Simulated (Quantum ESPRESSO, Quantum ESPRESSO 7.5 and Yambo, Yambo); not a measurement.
# Excitons of CdSe (F-43m) on ever denser meshes

Aim: follow the lowest exciton of CdSe (F-43m) as the mesh is refined.

Program: Quantum ESPRESSO 7.5 and Yambo 5.3.0. Level of theory: PBE and many-body steps on it, plane waves. Results are calculated unless marked as measured.

### 1. Starting point

Symmetry: F-43m, No. 216, cubic system. Conventional cell: a = 6.050 Å, b = 6.050 Å, c = 6.050 Å, α = 90.00°, β = 90.00°, γ = 90.00°. Nearest to Cd lie 4 Se at 2.62 Å. Nearest to Se lie 4 Cd at 2.62 Å. Farther neighbours and most contacts between anions are not listed.

The lattice is a measured one from papers, the positions are the Materials Project's; both are kept fixed.

### 2. Empty states on the mesh, 4×4×4 mesh, 147 bands

This step: Quantum ESPRESSO 7.5; DFT, PBE, plane waves, norm-conserving pseudopotentials.

The sums over transitions need many empty states on a uniform mesh; this step solves for them.

File pw.in:

```
&control
  calculation = 'nscf'
  prefix = 'x'
  outdir = 'o'
  pseudo_dir = 'pseudo'
/
&system
  ibrav = 0
  nat = 2
  ntyp = 2
  ecutwfc = 104.0
  nbnd = 147
  force_symmorphic = .true.
/
&electrons
  conv_thr = 1e-9
  electron_maxstep = 80
  diago_full_acc = .true.
  diago_thr_init = 5e-6
/
ATOMIC_SPECIES
  Cd 112.41 Cd.upf
  Se 78.971 Se.upf
CELL_PARAMETERS angstrom
  0.0000000000 3.0250000000 3.0250000000
  3.0250000000 0.0000000000 3.0250000000
  3.0250000000 3.0250000000 0.0000000000
ATOMIC_POSITIONS crystal
  Cd 0.0000000000 0.0000000000 0.0000000000
  Se 0.7500000000 0.7500000000 0.7500000000
K_POINTS automatic
  4 4 4 0 0 0
```

Launch:

```
> OMP_NUM_THREADS=1 mpirun -n 4 pw.x -nk 4 -in pw.in > pw.out
```

Output:

```text
Program PWSCF v.7.5 starts

     This program is part of the open-source Quantum ESPRESSO suite
     for quantum simulation of materials; please cite
         "P. Giannozzi et al., J. Phys.:Condens. Matter 21 395502 (2009);
         "P. Giannozzi et al., J. Phys.:Condens. Matter 29 465901 (2017);
         "P. Giannozzi et al., J. Chem. Phys. 152 154105 (2020);
     in publications or presentations arising from this work. More details at

     Atomic positions and unit cell read from directory:
     o/x.save/

     Message from routine setup:
[...]
59.1124  59.2374  60.0945  60.0945  61.0949  61.0949  61.8136  61.8683
     [... 7 further rows ...]
    95.6363  95.6363  95.9525  95.9525  96.4256  97.4952  97.4952  99.2632
   100.3883 100.4579 100.4579

          k = 0.3536 0.0000 0.0000 (  6715 PWs)   bands (ev):

     [... further k-points ...]

     highest occupied, lowest unoccupied level (ev):     8.3376    8.9804

     XML data file, pseudopotentials, collected wavefunctions

=------------------------------------------------------------------------------=
   JOB DONE.
=------------------------------------------------------------------------------=
```

Wall time 23 s (4 MPI ranks of Arm Neoverse V1, shared host); peak memory 0.54 GiB; 90 s of CPU time.

Numbers from this step:

| Quantity | Value |
| --- | --- |
| gap | 0.6428 eV |
| k of the valence top | 0, 0, 0 |
| k of the conduction bottom | 0, 0, 0 |
| least direct gap | 0.6428 eV |
| k points computed | 8 |
| lowest point of the top converged band, above the valence top | 91.6918 eV |

On this mesh the gap is 0.643 eV.

The density comes from a self-consistent run that is not shown.

### 3. Conversion and set-up

This step: Yambo 5.3.0; conversion and set-up on PBE, plane waves, norm-conserving pseudopotentials.

The states are converted to the many-body program's format and the q mesh is built.

Launch:

```
> (cd o/x.save; p2y > p2y.log; mv SAVE ../..); yambo > setup.log
```

Output:

```text
 Yambo, version 5.3.0

 [02] CORE Variables Setup
 =========================

  [02.01] Unit cells
  ==================

  Cell kind             :  FCC
  Atoms in the cell     :  Cd  Se
  number of Cd atoms    :  1
  number of Se atoms    :  1

  List of atomic masses
  Mass of Cd    :  112.4100
  Mass of Se    :  78.97100

  List of atomic coordinates    : [cc]
  Cd1       :  0.000000  0.000000  0.000000  order 1
  Se1       :  8.574632  8.574632  8.574632  order 2

  Alat factors          :  5.716422  5.716422  5.716422 [a.u.]
  Direct lattice volume :  373.5964 [a.u.]
[...]
==========================================

 IBZ Q-points                                      :   8
 BZ  Q-points                                      :   64

 K/Q-points units:
 rlu = crystal or reduced units; cc = cartesian coordinates; iku = interal k-units

 Q [1]          [rlu]:  0.000000  0.000000  0.000000
 Q [2]          [rlu]: -0.89146E-17 -0.89146E-17  0.25000
 Q [3]          [rlu]:  0.17829E-16  0.17829E-16 -0.50000
[...]
Q [7]          [rlu]:  0.66020E-16 -0.50000     -0.50000
 Q [8]          [rlu]:  0.250000 -0.500000 -0.250000

  [03.01] X indexes
  =================

   [03.01.01] Sigma indexes
   ========================

 [06] Game Over & Game summary
```

### 4. Screening and self-energy, 4×4×4 mesh, 147 bands, screening to 163.3 eV

Now the one-shot GW correction: screening in the RPA, then the self-energy of the levels asked for.

This step: G0W0 on PBE, plane waves, norm-conserving pseudopotentials.

File gw1.in:

```
HF_and_locXC
gw0
dyson
ppa
em1d
rim_cut
RandQpts= 1000000
RandGvec= 1 RL
EXXRLvcs= 104 Ry
VXCRLvcs= 416 Ry
Chimod= "HARTREE"
% BndsRnXp
 1 | 147 |
%
NGsBlkXp= 12 Ry
% LongDrXp
 1 | 1 | 1 |
%
% GbndRnge
 1 | 147 |
%
DysSolver= "n"
ExtendOut
PPAPntXp= 27.21138 eV
% QPkrange
 1 | 1 | 21 | 24 |
%
```

Launch:

```
> OMP_NUM_THREADS=1 mpirun -n 4 yambo -F gw1.in -J gw1 -C gw1 > gw1.log
```

Output:

```text
 Yambo, version 5.3.0

 [02] CORE Variables Setup
 =========================

  [... cell, symmetries and grids as in the set-up ...]

  [02.05] Energies & Occupations
  ==============================

  [X] === General ===
  [X] Electronic Temperature                        :  0.000000  0.000000 [eV K]
  [X] Bosonic    Temperature                        :  0.000000  0.000000 [eV K]
  [X] Finite Temperature mode                       : no
  [X] El. density                                   :  0.79478E+24 [cm-3]
[...]
Sx RL components                                 :   6855

   QP @ state[ 1 ] K range                          :  1  1
   QP @ state[ 1 ] b range                          :  21  24
   GF energies kind                                 : Perdew, Burke & Ernzerhof(X)+Perdew, Burke & Ernzerhof(C)
   GF WF`s kind                                     : Perdew, Burke & Ernzerhof(X)+Perdew, Burke & Ernzerhof(C)
   Xs energies kind                                 : Perdew, Burke & Ernzerhof(X)+Perdew, Burke & Ernzerhof(C)
   Xs WF`s kind                                     : Perdew, Burke & Ernzerhof(X)+Perdew, Burke & Ernzerhof(C)

 [11] Game Over & Game summary
```

This step gave:

```
G0W0 gap on the points computed              : 1.287 eV
starting gap on the mesh                     : 0.6428 eV
k of the valence top                         : 0, 0, 0
k of the conduction bottom                   : 0, 0, 0
least direct G0W0 gap on the computed points : 1.287 eV
```

The gap on the mesh goes from 0.64 eV to 1.29 eV, a correction of +0.64 eV.

The gap opens by 0.644 eV; the next steps shift the empty bands rigidly by 0.644 eV. The exciton steps add spin-orbit coupling, which this shift does not hold.

### 5. Empty states on the mesh, 4×4×4 mesh, 68 bands

This step: Quantum ESPRESSO 7.5; DFT, PBE with spin-orbit coupling, plane waves, norm-conserving pseudopotentials.

pw.in: that of step 2 with these lines changed.

```diff
@@ -11,4 +11,6 @@
   ecutwfc = 104.0
-  nbnd = 147
+  nbnd = 68
   force_symmorphic = .true.
+  noncolin = .true.
+  lspinorb = .true.
 /
```

Launch:

```
> OMP_NUM_THREADS=1 mpirun -n 4 pw.x -nk 4 -in pw.in > pw.out
```

Output:

```text
[banner, memory and clock lines left out]
Program PWSCF v.7.5 starts

     Atomic positions and unit cell read from directory:
     o/x.save/

     Message from routine setup:
     using ibrav=0 with symmetry is DISCOURAGED, use correct ibrav instead

     G-vector sticks info

     bravais-lattice index     =            0
     lattice parameter (alat)  =       8.0842  a.u.
     unit-cell volume          =     373.5964 (a.u.)^3
     number of atoms/cell      =            2
     number of atomic types    =            2
     number of electrons       =        44.00
[...]
25.9809  25.9809  26.5133  26.5133

          k =-0.3536-0.3536 0.3536 (  6658 PWs)   bands (ev):

  -198.6355-198.6355-142.1088-142.1088-136.2373-136.2373-136.2373-136.2373
[...]
14.8803  14.8803  15.8052  15.8052  18.4254  18.4254  20.4421  20.4421
    20.5834  20.5834  21.5241  21.5241  22.0885  22.0885  22.1813  22.1813
    27.5263  27.5263  28.8083  28.8107

          k = 0.3536 0.0000 0.0000 (  6715 PWs)   bands (ev):

     [... further k-points ...]

     highest occupied, lowest unoccupied level (ev):     8.4651    8.9894

     XML data file, pseudopotentials, collected wavefunctions
```

Elapsed: 15 s, on 4 MPI ranks; peak memory 0.6 GiB.

This step gave:

```yaml
gap: 0.5242 eV
k_of_the_valence_top: 0, 0, 0
k_of_the_conduction_bottom: 0, 0, 0
least_direct_gap: 0.5242 eV
k_points_computed: 8
lowest_point_of_the_top_converged_band_above_the_valence_top: 17.50 eV
```

On this mesh the gap is 0.524 eV.

The density comes from a self-consistent run that is not shown, made with spin-orbit coupling and fully relativistic files.

### 6. Conversion and set-up

This step: Yambo 5.3.0; conversion and set-up on PBE with spin-orbit coupling, plane waves, norm-conserving pseudopotentials.

Launch:

```
> (cd o/x.save; p2y > p2y.log; mv SAVE ../..); yambo > setup.log
```

Output:

```text
 Yambo, version 5.3.0

 [02] CORE Variables Setup
 =========================

  [02.01] Unit cells
  ==================

  Cell kind             :  FCC
  Atoms in the cell     :  Cd  Se
  number of Cd atoms    :  1
  number of Se atoms    :  1

  List of atomic masses
  Mass of Cd    :  112.4100
  Mass of Se    :  78.97100

  List of atomic coordinates    : [cc]
  Cd1       :  0.000000  0.000000  0.000000  order 1
  Se1       :  8.574632  8.574632  8.574632  order 2

  Alat factors          :  5.716422  5.716422  5.716422 [a.u.]
  Direct lattice volume :  373.5964 [a.u.]
[...]
==========================================

 IBZ Q-points                                      :   8
 BZ  Q-points                                      :   64

 K/Q-points units:
 rlu = crystal or reduced units; cc = cartesian coordinates; iku = interal k-units

 Q [1]          [rlu]:  0.000000  0.000000  0.000000
 Q [2]          [rlu]: -0.89146E-17 -0.89146E-17  0.25000
 Q [3]          [rlu]:  0.17829E-16  0.17829E-16 -0.50000
[...]
Q [7]          [rlu]:  0.66020E-16 -0.50000     -0.50000
 Q [8]          [rlu]:  0.250000 -0.500000 -0.250000

  [03.01] X indexes
  =================

   [03.01.01] Sigma indexes
   ========================

 [06] Game Over & Game summary
```

[end of part 1 of 3]

[Paths, hosts, dates, memory and timing lines, banners, echoed tables and standing remarks are left out of the program output.]

[Logs are printed without paths, hosts, clocks, repeated set-up lines and the standing remarks that a program may print on its own settings, such as how far it seeks lower states.]

[Runs of the session that timed out or met a known fault of the program may be left out.]

[Hosts, paths, dates, database ids (printed as entryN), source tags and the programs' standing remarks are cut or masked in the printed files.]
